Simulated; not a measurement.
# CrSiTe3: parallel and opposed starts

A self-consistent run ends on one state, which hangs on the start. Several orders of CrSiTe3 are therefore started and their energies compared.

Program: an electronic-structure code. Level of theory: PBEsol with U = 3.5 eV on Cr d; plane-wave spin-polarised DFT, collinear, default PAW files, self-consistent single point. Results are calculated unless marked as measured.

This is a report of a sequence of runs, with most program output left out.

In doubt: warnings of the run leave room for a lower electronic state (step 3), so energies may not be the lowest and differences between runs may mislead.

## (1) The starting structure

Symmetry: R-3, No. 148, trigonal system. The conventional cell has a = 6.831 Å, b = 6.831 Å, c = 21.773 Å, α = 90.00°, β = 90.00°, γ = 120.00°. Nearest to Cr lie 6 Te at 2.79 to 2.80 Å. Nearest to Si lie 1 Si at 2.27 Å and 3 Te at 2.53 Å. Nearest to Te lie 1 Si at 2.53 Å and 2 Cr at 2.79 to 2.80 Å. Farther neighbours and most contacts between anions are not listed.

This is not the lowest state: the start «ferro ++» had converged 1.5 meV an atom lower before its run was cut in a later stage, so the results are those of an excited state.

## (2) Start 1: ferro ++

All moments start parallel, the simplest order.

input.yaml

```yaml
crystal:
  lattice:
    - [3.4152614328, 1.9718021076, 7.2576780084]
    - [-3.4152614328, 1.9718021076, 7.2576780084]
    - [0.0, -3.9436042152, 7.2576780084]
  atoms:
    - { symbol: Cr, position: [0.6661873, 0.6661873, 0.6661873], spin: 3.0 }
    - { symbol: Cr, position: [0.3338127, 0.3338127, 0.3338127], spin: 3.0 }
    - { symbol: Si, position: [0.05220242, 0.05220242, 0.05220242] }
    - { symbol: Si, position: [0.94779758, 0.94779758, 0.94779758] }
    - { symbol: Te, position: [0.72118351, 0.07765044, 0.43974779] }
    - { symbol: Te, position: [0.43974779, 0.72118351, 0.07765044] }
    - { symbol: Te, position: [0.07765044, 0.43974779, 0.72118351] }
    - { symbol: Te, position: [0.92234956, 0.56025221, 0.27881649] }
    - { symbol: Te, position: [0.56025221, 0.27881649, 0.92234956] }
    - { symbol: Te, position: [0.27881649, 0.92234956, 0.56025221] }
magnetization:
  spin_polarized: true
kpoints:
  mp_grid: { grid: [6, 6, 6] }
hamiltonian:
  xc: pbesol
  hubbard:
    sites: [{ species: Cr, l: d, u_eff: 3.5 }]
    projectors: ortho-atomic
scf:
  occupations: { method: fermi_dirac, width: 0.05 }
checkpoint:
  write: ground.run
  compress: false
  write_wavefunctions: false
  write_every: 100000
```

The run is started by

```sh
> dft run input.yaml --threads 4 --pin off --max-ram 15360MiB --backend cpu --events-out ev --progress --plain --runs-dir out
```

It took 20 min on 4 threads of Arm Neoverse V2, shared host; peak memory 12 GiB.

The run was cut off at its time limit.

## (3) Order 2, typed as antiferro +−

Opposed moments come next; the k mesh has the same density, so that energies compare.

Changes to input.yaml since step 2:

```diff
@@ -7,3 +7,3 @@
     - { symbol: Cr, position: [0.6661873, 0.6661873, 0.6661873], spin: 3.0 }
-    - { symbol: Cr, position: [0.3338127, 0.3338127, 0.3338127], spin: 3.0 }
+    - { symbol: Cr, position: [0.3338127, 0.3338127, 0.3338127], spin: -3.0 }
     - { symbol: Si, position: [0.05220242, 0.05220242, 0.05220242] }
@@ -32 +32,6 @@
   write_every: 100000
+output:
+  write_density: true
+  write_potential: true
+  elf: true
+  volumetric_format: npy
```

The job ended after 92 s (4 threads; peak memory 2 GiB; 6 min of CPU time).

Site moment by atom:

```
atom  site moment (μB)
 Cr1              3.53
 Cr2             -3.53
 Si3              0.00
 Si4              0.00
 Te5              0.00
 Te6              0.00
 Te7              0.00
 Te8              0.00
 Te9              0.00
Te10              0.00
```

The run ends antiferromagnetic, with moments up to 3.53 μB.

Spin density in the ac plane of the conventional cell at fractional y = 0.000, with atoms of Cr and Si and Te within 0.2 Å of it.

Ten even steps from '0' (-2.6 e/Å³) to '9' (2.7 e/Å³), each cell a mean:
```
4444444444444444444
4444444444444444444
4444444444444444444
4444444444444444444
4444444444444444444
4444444444444444444
4444444444444444444
0244444444444444431
1344444444444444432
4444444444444444444
4444444444444444444
4444444444444444444
4444444444444444444
4444444444444444444
5544444444444444445
9755444444444444558
8654444444444444557
5444444444444444444
4444444444444444444
4444444444444444444
4444444444444444444
4444444444444444444
4444444444444444444
4444444444444444444
```
Columns run along a (6.8 Å), rows up along c (21.8 Å), edges of the conventional cell, whose origin can differ from the input's. Atoms in or near the plane, at fractional coordinates: Cr at (0.00, 0.33), Cr at (0.00, 0.67), Si at (0.00, 0.95), Si at (0.00, 0.05), Te at (0.31, 0.25), Te at (0.34, 0.59), Te at (0.36, 0.92), Te at (0.64, 0.08), Te at (0.66, 0.41), Te at (0.69, 0.75).

Valence density in the ac plane of the conventional cell at fractional y = 0.000, with atoms of Cr and Si and Te within 0.2 Å of it. It is the smooth field of the valence electrons, not physical close to the nuclei.

Ten steps, logarithmic in the rise over the least value, from '_' (0 e/Å³) to '@' (11 e/Å³), each cell a mean:
```
----::::::::------::..________..::----
..::----==##@@@@##==::..______..::::::
......::--**%%%%**--::__________......
__________..........__________________
____________________....::::::..______
__________________::--**%%@@##==::..__
::......________..::--**%%@@##==--::::
@@%%==....________....::::::::::--**@@
@@##--::::----::::....________..::++%%
....::--**@@@@%%++--..________........
____..::++##%%**==::..________________
________..........____________________
____________________..::::::::..______
__________________::--**%%%%##==::..__
::::....________..::--**%%%%##==--::::
@@%%==....________....::::::::::--**@@
@@##--::::----::::....________..::++%%
....::--**@@@@%%++::..________........
____..--++##%%**==::..________________
________..........____________________
__________________....::::::....______
::::....________..--++%%@@%%++--::::::
..::::::..______..--++%%@@%%++------::
----::..________....::::::::::..::----
```
Columns run along a (6.8 Å), rows up along c (21.8 Å), edges of the conventional cell, whose origin can differ from the input's. Atoms in or near the plane, at fractional coordinates: Cr at (0.00, 0.33), Cr at (0.00, 0.67), Si at (0.00, 0.95), Si at (0.00, 0.05), Te at (0.31, 0.25), Te at (0.34, 0.59), Te at (0.36, 0.92), Te at (0.64, 0.08), Te at (0.66, 0.41), Te at (0.69, 0.75).

ELF in the ac plane of the conventional cell at fractional y = 0.000, with atoms of Cr and Si and Te within 0.2 Å of it. It is the smooth field of the valence electrons, not physical close to the nuclei.

Ten even steps from '0' (0.01) to '9' (0.82), each cell a mean:
```
8875455665310002578
4699631135520013654
4567653457620001345
0002467764201100000
0000000002578887410
0011000026652247741
1122100025542246742
9631111112345565348
7535665554210011247
1267511256410011211
0268643567410000000
0014677752001100000
0000000002578887410
0011000026642247741
1121100025542247742
9731111112345565248
7535665553200011247
1367411256410011211
0268643566400000000
0024677642111000000
0000000015788764210
5542100157632357775
4464200146521258984
9863101123555434689
```
Columns run along a (6.8 Å), rows up along c (21.8 Å), edges of the conventional cell, whose origin can differ from the input's. Atoms in or near the plane, at fractional coordinates: Cr at (0.00, 0.33), Cr at (0.00, 0.67), Si at (0.00, 0.95), Si at (0.00, 0.05), Te at (0.31, 0.25), Te at (0.34, 0.59), Te at (0.36, 0.92), Te at (0.64, 0.08), Te at (0.66, 0.41), Te at (0.69, 0.75).

## (4) Start 3: antiferro q=(0,0,1/2) +−−+

Wavevectors q are in fractions of the reciprocal vectors of the first cell as typed.

To compare like with like, the orbital state of the lowest run so far is carried over.

This order needs a doubled cell of 20 atoms.

input.yaml

```yaml
crystal:
  lattice:
    - [3.4152614328, 1.9718021076, 7.2576780084]
    - [-3.4152614328, 1.9718021076, 7.2576780084]
    - [0.0, -7.8872084304, 14.5153560168]
  atoms:
    - { symbol: Cr, position: [0.6661873, 0.6661873, 0.33309365], spin: 3.0 }
    - { symbol: Cr, position: [0.6661873, 0.6661873, 0.83309365], spin: -3.0 }
    - { symbol: Cr, position: [0.3338127, 0.3338127, 0.16690635], spin: -3.0 }
    - { symbol: Cr, position: [0.3338127, 0.3338127, 0.66690635], spin: 3.0 }
    - { symbol: Si, position: [0.05220242, 0.05220242, 0.02610121] }
    - { symbol: Si, position: [0.05220242, 0.05220242, 0.52610121] }
    - { symbol: Si, position: [0.94779758, 0.94779758, 0.47389879] }
    - { symbol: Si, position: [0.94779758, 0.94779758, 0.97389879] }
    - { symbol: Te, position: [0.72118351, 0.07765044, 0.219873895] }
    - { symbol: Te, position: [0.72118351, 0.07765044, 0.719873895] }
    - { symbol: Te, position: [0.43974779, 0.72118351, 0.03882522] }
    - { symbol: Te, position: [0.43974779, 0.72118351, 0.53882522] }
    - { symbol: Te, position: [0.07765044, 0.43974779, 0.360591755] }
    - { symbol: Te, position: [0.07765044, 0.43974779, 0.860591755] }
    - { symbol: Te, position: [0.92234956, 0.56025221, 0.139408245] }
    - { symbol: Te, position: [0.92234956, 0.56025221, 0.639408245] }
    - { symbol: Te, position: [0.56025221, 0.27881649, 0.46117478] }
    - { symbol: Te, position: [0.56025221, 0.27881649, 0.96117478] }
    - { symbol: Te, position: [0.27881649, 0.92234956, 0.280126105] }
    - { symbol: Te, position: [0.27881649, 0.92234956, 0.780126105] }
magnetization:
  spin_polarized: true
kpoints:
  mp_grid: { grid: [6, 6, 3] }
hamiltonian:
  xc: pbesol
  hubbard:
    occupation_matrices:
      a0_more:
        matrix:
          - [0.9922, 0.0, 0.0, 0.0, 0.0]
          - [0.0, 0.7808, 0.0, 0.1347, -0.0016]
          - [0.0, 0.0, 0.7808, -0.0016, -0.1347]
          - [0.0, 0.1347, -0.0016, 0.9004, 0.0]
          - [0.0, -0.0016, -0.1347, 0.0, 0.9004]
      a0_less:
        matrix:
          - [0.0413, 0.0, 0.0, 0.0, 0.0]
          - [0.0, 0.1489, 0.0, -0.0742, 0.0005]
          - [0.0, 0.0, 0.1489, 0.0005, 0.0742]
          - [0.0, -0.0742, 0.0005, 0.0753, 0.0]
          - [0.0, 0.0005, 0.0742, 0.0, 0.0753]
      a1_more:
        matrix:
          - [0.9922, 0.0, 0.0, 0.0, 0.0]
          - [0.0, 0.7808, 0.0, 0.1347, -0.0016]
          - [0.0, 0.0, 0.7808, -0.0016, -0.1347]
          - [0.0, 0.1347, -0.0016, 0.9004, 0.0]
          - [0.0, -0.0016, -0.1347, 0.0, 0.9004]
      a1_less:
        matrix:
          - [0.0413, 0.0, 0.0, 0.0, 0.0]
          - [0.0, 0.1489, 0.0, -0.0742, 0.0005]
          - [0.0, 0.0, 0.1489, 0.0005, 0.0742]
          - [0.0, -0.0742, 0.0005, 0.0753, 0.0]
          - [0.0, 0.0005, 0.0742, 0.0, 0.0753]
    sites:
      - { site: 0, l: d, u_eff: 3.5, starting_ns: [{ spin: up, occupation_matrix: a0_more }, { spin: down, occupation_matrix: a0_less }] }
      - { site: 1, l: d, u_eff: 3.5, starting_ns: [{ spin: up, occupation_matrix: a0_less }, { spin: down, occupation_matrix: a0_more }] }
      - { site: 2, l: d, u_eff: 3.5, starting_ns: [{ spin: up, occupation_matrix: a1_less }, { spin: down, occupation_matrix: a1_more }] }
      - { site: 3, l: d, u_eff: 3.5, starting_ns: [{ spin: up, occupation_matrix: a1_more }, { spin: down, occupation_matrix: a1_less }] }
    projectors: ortho-atomic
scf:
  occupations: { method: fermi_dirac, width: 0.05 }
  lower_state_search: "off"
checkpoint:
  write: ground.run
  compress: false
  write_wavefunctions: false
  write_every: 100000
```

Wall time 3 min (4 threads); peak memory 8 GiB.

Site moment by atom:

```
atom  site moment (μB)
 Cr1              3.54
 Cr2             -3.54
 Cr3             -3.54
 Cr4              3.54
 Si5             -0.01
 Si6              0.01
 Si7              0.01
 Si8             -0.01
 Te9             -0.01
Te10              0.01
Te11              0.14
Te12             -0.14
Te13              0.00
Te14              0.00
Te15              0.00
Te16              0.00
Te17             -0.14
Te18              0.14
Te19              0.01
Te20             -0.01
```

The run ends antiferromagnetic, with moments up to 3.54 μB.

## (5) Order 4, typed as antiferro q=(0,0,1/2) +−+−

The density is converged from the given moments; the state reached depends on that start.

To compare like with like, the orbital state of the lowest run so far is carried over.

The cell is doubled to 20 atoms to hold this order.

input.yaml

```yaml
crystal:
  lattice:
    - [3.4152614328, 1.9718021076, 7.2576780084]
    - [-3.4152614328, 1.9718021076, 7.2576780084]
    - [0.0, -7.8872084304, 14.5153560168]
  atoms:
    - { symbol: Cr, position: [0.6661873, 0.6661873, 0.33309365], spin: 3.0 }
    - { symbol: Cr, position: [0.6661873, 0.6661873, 0.83309365], spin: -3.0 }
    - { symbol: Cr, position: [0.3338127, 0.3338127, 0.16690635], spin: 3.0 }
    - { symbol: Cr, position: [0.3338127, 0.3338127, 0.66690635], spin: -3.0 }
    - { symbol: Si, position: [0.05220242, 0.05220242, 0.02610121] }
    - { symbol: Si, position: [0.05220242, 0.05220242, 0.52610121] }
    - { symbol: Si, position: [0.94779758, 0.94779758, 0.47389879] }
    - { symbol: Si, position: [0.94779758, 0.94779758, 0.97389879] }
    - { symbol: Te, position: [0.72118351, 0.07765044, 0.219873895] }
    - { symbol: Te, position: [0.72118351, 0.07765044, 0.719873895] }
    - { symbol: Te, position: [0.43974779, 0.72118351, 0.03882522] }
    - { symbol: Te, position: [0.43974779, 0.72118351, 0.53882522] }
    - { symbol: Te, position: [0.07765044, 0.43974779, 0.360591755] }
    - { symbol: Te, position: [0.07765044, 0.43974779, 0.860591755] }
    - { symbol: Te, position: [0.92234956, 0.56025221, 0.139408245] }
    - { symbol: Te, position: [0.92234956, 0.56025221, 0.639408245] }
    - { symbol: Te, position: [0.56025221, 0.27881649, 0.46117478] }
    - { symbol: Te, position: [0.56025221, 0.27881649, 0.96117478] }
    - { symbol: Te, position: [0.27881649, 0.92234956, 0.280126105] }
    - { symbol: Te, position: [0.27881649, 0.92234956, 0.780126105] }
magnetization:
  spin_polarized: true
kpoints:
  mp_grid: { grid: [6, 6, 3] }
hamiltonian:
  xc: pbesol
  hubbard:
    occupation_matrices:
      a0_more:
        matrix:
          - [0.9917, -0.0025, 0.0, 0.001, -0.0001]
          - [-0.0025, 0.7818, 0.0003, 0.132, -0.0011]
          - [0.0, 0.0003, 0.7806, -0.0016, -0.1355]
          - [0.001, 0.132, -0.0016, 0.9027, -0.0002]
          - [-0.0001, -0.0011, -0.1355, -0.0002, 0.8996]
      a0_less:
        matrix:
          - [0.0419, -0.0009, -0.0001, 0.0015, 0.0]
          - [-0.0009, 0.1468, -0.0001, -0.0733, 0.0008]
          - [-0.0001, -0.0001, 0.1501, 0.0007, 0.0742]
          - [0.0015, -0.0733, 0.0007, 0.0763, -0.0001]
          - [0.0, 0.0008, 0.0742, -0.0001, 0.0752]
      a1_more:
        matrix:
          - [0.9917, -0.0025, 0.0, 0.001, -0.0001]
          - [-0.0025, 0.7818, 0.0003, 0.132, -0.0011]
          - [0.0, 0.0003, 0.7806, -0.0016, -0.1355]
          - [0.001, 0.132, -0.0016, 0.9027, -0.0002]
          - [-0.0001, -0.0011, -0.1355, -0.0002, 0.8996]
      a1_less:
        matrix:
          - [0.0419, -0.0009, -0.0001, 0.0015, 0.0]
          - [-0.0009, 0.1468, -0.0001, -0.0733, 0.0008]
          - [-0.0001, -0.0001, 0.1501, 0.0007, 0.0742]
          - [0.0015, -0.0733, 0.0007, 0.0763, -0.0001]
          - [0.0, 0.0008, 0.0742, -0.0001, 0.0752]
    sites:
      - { site: 0, l: d, u_eff: 3.5, starting_ns: [{ spin: up, occupation_matrix: a0_more }, { spin: down, occupation_matrix: a0_less }] }
      - { site: 1, l: d, u_eff: 3.5, starting_ns: [{ spin: up, occupation_matrix: a0_less }, { spin: down, occupation_matrix: a0_more }] }
      - { site: 2, l: d, u_eff: 3.5, starting_ns: [{ spin: up, occupation_matrix: a1_more }, { spin: down, occupation_matrix: a1_less }] }
      - { site: 3, l: d, u_eff: 3.5, starting_ns: [{ spin: up, occupation_matrix: a1_less }, { spin: down, occupation_matrix: a1_more }] }
    projectors: ortho-atomic
scf:
  occupations: { method: fermi_dirac, width: 0.05 }
  lower_state_search: "off"
checkpoint:
  write: ground.run
  compress: false
  write_wavefunctions: false
  write_every: 100000
```

Wall time 3.1 min (4 threads); peak memory 8.3 GiB.

The run ends antiferromagnetic, with moments up to 3.56 μB.

## (6) Run 5 (antiferro q=(0,0,1/2) +−−+)

A self-consistent run from these starting moments shows which magnetic state they lead to.

An open shell under U can end in several orbital states, so this order is run again from the occupation matrices of the lowest run so far.

input.yaml

```yaml
crystal:
  lattice:
    - [3.4152614328, 1.9718021076, 7.2576780084]
    - [-3.4152614328, 1.9718021076, 7.2576780084]
    - [0.0, -7.8872084304, 14.5153560168]
  atoms:
    - { symbol: Cr, position: [0.6661873, 0.6661873, 0.33309365], spin: 3.0 }
    - { symbol: Cr, position: [0.6661873, 0.6661873, 0.83309365], spin: -3.0 }
    - { symbol: Cr, position: [0.3338127, 0.3338127, 0.16690635], spin: -3.0 }
    - { symbol: Cr, position: [0.3338127, 0.3338127, 0.66690635], spin: 3.0 }
    - { symbol: Si, position: [0.05220242, 0.05220242, 0.02610121] }
    - { symbol: Si, position: [0.05220242, 0.05220242, 0.52610121] }
    - { symbol: Si, position: [0.94779758, 0.94779758, 0.47389879] }
    - { symbol: Si, position: [0.94779758, 0.94779758, 0.97389879] }
    - { symbol: Te, position: [0.72118351, 0.07765044, 0.219873895] }
    - { symbol: Te, position: [0.72118351, 0.07765044, 0.719873895] }
    - { symbol: Te, position: [0.43974779, 0.72118351, 0.03882522] }
    - { symbol: Te, position: [0.43974779, 0.72118351, 0.53882522] }
    - { symbol: Te, position: [0.07765044, 0.43974779, 0.360591755] }
    - { symbol: Te, position: [0.07765044, 0.43974779, 0.860591755] }
    - { symbol: Te, position: [0.92234956, 0.56025221, 0.139408245] }
    - { symbol: Te, position: [0.92234956, 0.56025221, 0.639408245] }
    - { symbol: Te, position: [0.56025221, 0.27881649, 0.46117478] }
    - { symbol: Te, position: [0.56025221, 0.27881649, 0.96117478] }
    - { symbol: Te, position: [0.27881649, 0.92234956, 0.280126105] }
    - { symbol: Te, position: [0.27881649, 0.92234956, 0.780126105] }
magnetization:
  spin_polarized: true
kpoints:
  mp_grid: { grid: [6, 6, 3] }
hamiltonian:
  xc: pbesol
  hubbard:
    occupation_matrices:
      a0_more:
        matrix:
          - [0.9916, 0.0017, -0.0002, -0.0006, -0.0001]
          - [0.0017, 0.7852, -0.0009, 0.1319, -0.0018]
          - [-0.0002, -0.0009, 0.7848, -0.0009, -0.1291]
          - [-0.0006, 0.1319, -0.0009, 0.9017, 0.0003]
          - [-0.0001, -0.0018, -0.1291, 0.0003, 0.9052]
      a0_less:
        matrix:
          - [0.0415, 0.0005, 0.0, -0.0013, 0.0]
          - [0.0005, 0.1439, -0.0001, -0.0707, 0.0006]
          - [0.0, -0.0001, 0.142, 0.0006, 0.0712]
          - [-0.0013, -0.0707, 0.0006, 0.0738, -0.0001]
          - [0.0, 0.0006, 0.0712, -0.0001, 0.0751]
      a1_more:
        matrix:
          - [0.9916, 0.0017, -0.0002, -0.0006, -0.0001]
          - [0.0017, 0.7852, -0.0009, 0.1319, -0.0018]
          - [-0.0002, -0.0009, 0.7848, -0.0009, -0.1291]
          - [-0.0006, 0.1319, -0.0009, 0.9017, 0.0003]
          - [-0.0001, -0.0018, -0.1291, 0.0003, 0.9052]
      a1_less:
        matrix:
          - [0.0415, 0.0005, 0.0, -0.0013, 0.0]
          - [0.0005, 0.1439, -0.0001, -0.0707, 0.0006]
          - [0.0, -0.0001, 0.142, 0.0006, 0.0712]
          - [-0.0013, -0.0707, 0.0006, 0.0738, -0.0001]
          - [0.0, 0.0006, 0.0712, -0.0001, 0.0751]
    sites:
      - { site: 0, l: d, u_eff: 3.5, starting_ns: [{ spin: up, occupation_matrix: a0_more }, { spin: down, occupation_matrix: a0_less }] }
      - { site: 1, l: d, u_eff: 3.5, starting_ns: [{ spin: up, occupation_matrix: a0_less }, { spin: down, occupation_matrix: a0_more }] }
      - { site: 2, l: d, u_eff: 3.5, starting_ns: [{ spin: up, occupation_matrix: a1_less }, { spin: down, occupation_matrix: a1_more }] }
      - { site: 3, l: d, u_eff: 3.5, starting_ns: [{ spin: up, occupation_matrix: a1_more }, { spin: down, occupation_matrix: a1_less }] }
    projectors: ortho-atomic
scf:
  occupations: { method: fermi_dirac, width: 0.05 }
  lower_state_search: "off"
checkpoint:
  write: ground.run
  compress: false
  write_wavefunctions: false
  write_every: 100000
```

Wall time 2.9 min (4 threads); peak memory 8 GiB; 12 min of CPU time.

The run ends antiferromagnetic, with moments up to 3.54 μB.

It ends on the same state as the earlier run of this order.

[end of part 1 of 2]

[Logs and program files are shortened in this print: banners, set-up blocks, solver, clock and traceback lines can be left out without a mark of their own.]

[Logs are printed without paths, hosts, clocks, repeated set-up lines and the standing remarks that a program may print on its own settings, such as how far it seeks lower states.]

[Hosts, paths, dates, database ids (printed as entryN), source tags and the programs' standing remarks are cut or masked in the printed files.]

[Where a cell is said to come from a database of computed structures, the database is the Materials Project.]
